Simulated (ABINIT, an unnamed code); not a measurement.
In doubt: a PseudoDojo file used here is known to give poor structures and forces, which bears on pressures, cells, forces and phonons.

Two runs on VCu3S4 (Sulvanite).

```xyz
8
Lattice="5.3912 0.0000 0.0000 0.0000 5.3912 0.0000 0.0000 0.0000 5.3912" Properties=species:S:1:pos:R:3 pbc="T T T"
V     0.0000    0.0000    0.0000
Cu    2.6956    0.0000    0.0000
Cu    0.0000    2.6956    0.0000
Cu    0.0000    0.0000    2.6956
S     1.2788    1.2788    1.2788
S     1.2788    4.1124    4.1124
S     4.1124    4.1124    1.2788
S     4.1124    1.2788    4.1124
```

The cell and positions come from the Crystallography Open Database and are kept as given unless a step says otherwise.

The first (ABINIT, G0W0 on LDA, norm-conserving files, 2×2×2 mesh, 237 bands, screening to 141.5 eV, Godby-Needs plasmon pole) moved the gap on the mesh from 0.98 eV to 2.21 eV.

Q: What gap does the second give (ABINIT, G0W0 on LDA, norm-conserving files, 2×2×2 mesh, 514 bands, screening to 217.7 eV, Godby-Needs plasmon pole)?

2.16 eV, that is −0.05 eV from the first. More bands and a higher cutoff deepen the correlation part, unequally for the two edges.

The 2×2×2 mesh is coarse for this cell, which bears on the long-range parts of exchange and screening.

The runs have no spin polarisation. For a closed low-spin shell that is the natural state; where a d or f shell is open it is a constraint, and the gap is then not the crystal's own.

Measured cost of this study's runs, whether or not they are used above (ABINIT, LDA, VCu3S4, 8 atoms, cutoff 38 Ha), all on 4 MPI ranks of Arm Neoverse V2, shared host:

| run | k-mesh | bands | screening cutoff | frequencies | wall time |
| --- | --- | --- | --- | --- | --- |
| SCF | 4×4×4 | – | – | – | 3.3 min |
| states at fixed density | 2×2×2 | 564 | – | – | 8.1 min |
| screening | 2×2×2 | 237 | 5.2 Ha | plasmon pole | 2.7 min |
| G0W0 self-energy | 2×2×2 | 237 | 5.2 Ha | plasmon pole | 87 s |
| screening | 2×2×2 | 514 | 8 Ha | plasmon pole | 11 min |
| G0W0 self-energy | 2×2×2 | 514 | 8 Ha | plasmon pole | 11 min |

Each time is that of one step. Some steps read the files of earlier runs, which need not all be listed here.

[Paths, hosts, dates, memory and timing lines, banners, echoed tables and standing remarks are left out of the program output.]

[Logs are printed without paths, hosts, clocks, repeated set-up lines and the standing remarks that a program may print on its own settings, such as how far it seeks lower states.]

[Runs of the session that timed out or met a known fault of the program may be left out.]

[Hosts, paths, dates, database ids (printed as entryN), source tags and the programs' standing remarks are cut or masked in the printed files.]

[G0W0 gaps are taken among the corrected bands and points alone; a level outside them can change the order at an edge.]

[Where the unnamed code stands beside ABINIT at settings called matched, ABINIT's density can come from a denser mesh and the files from another edition; pairs whose starting gaps differed by over 0.03 eV were left out, so agreement reads better than it is.]
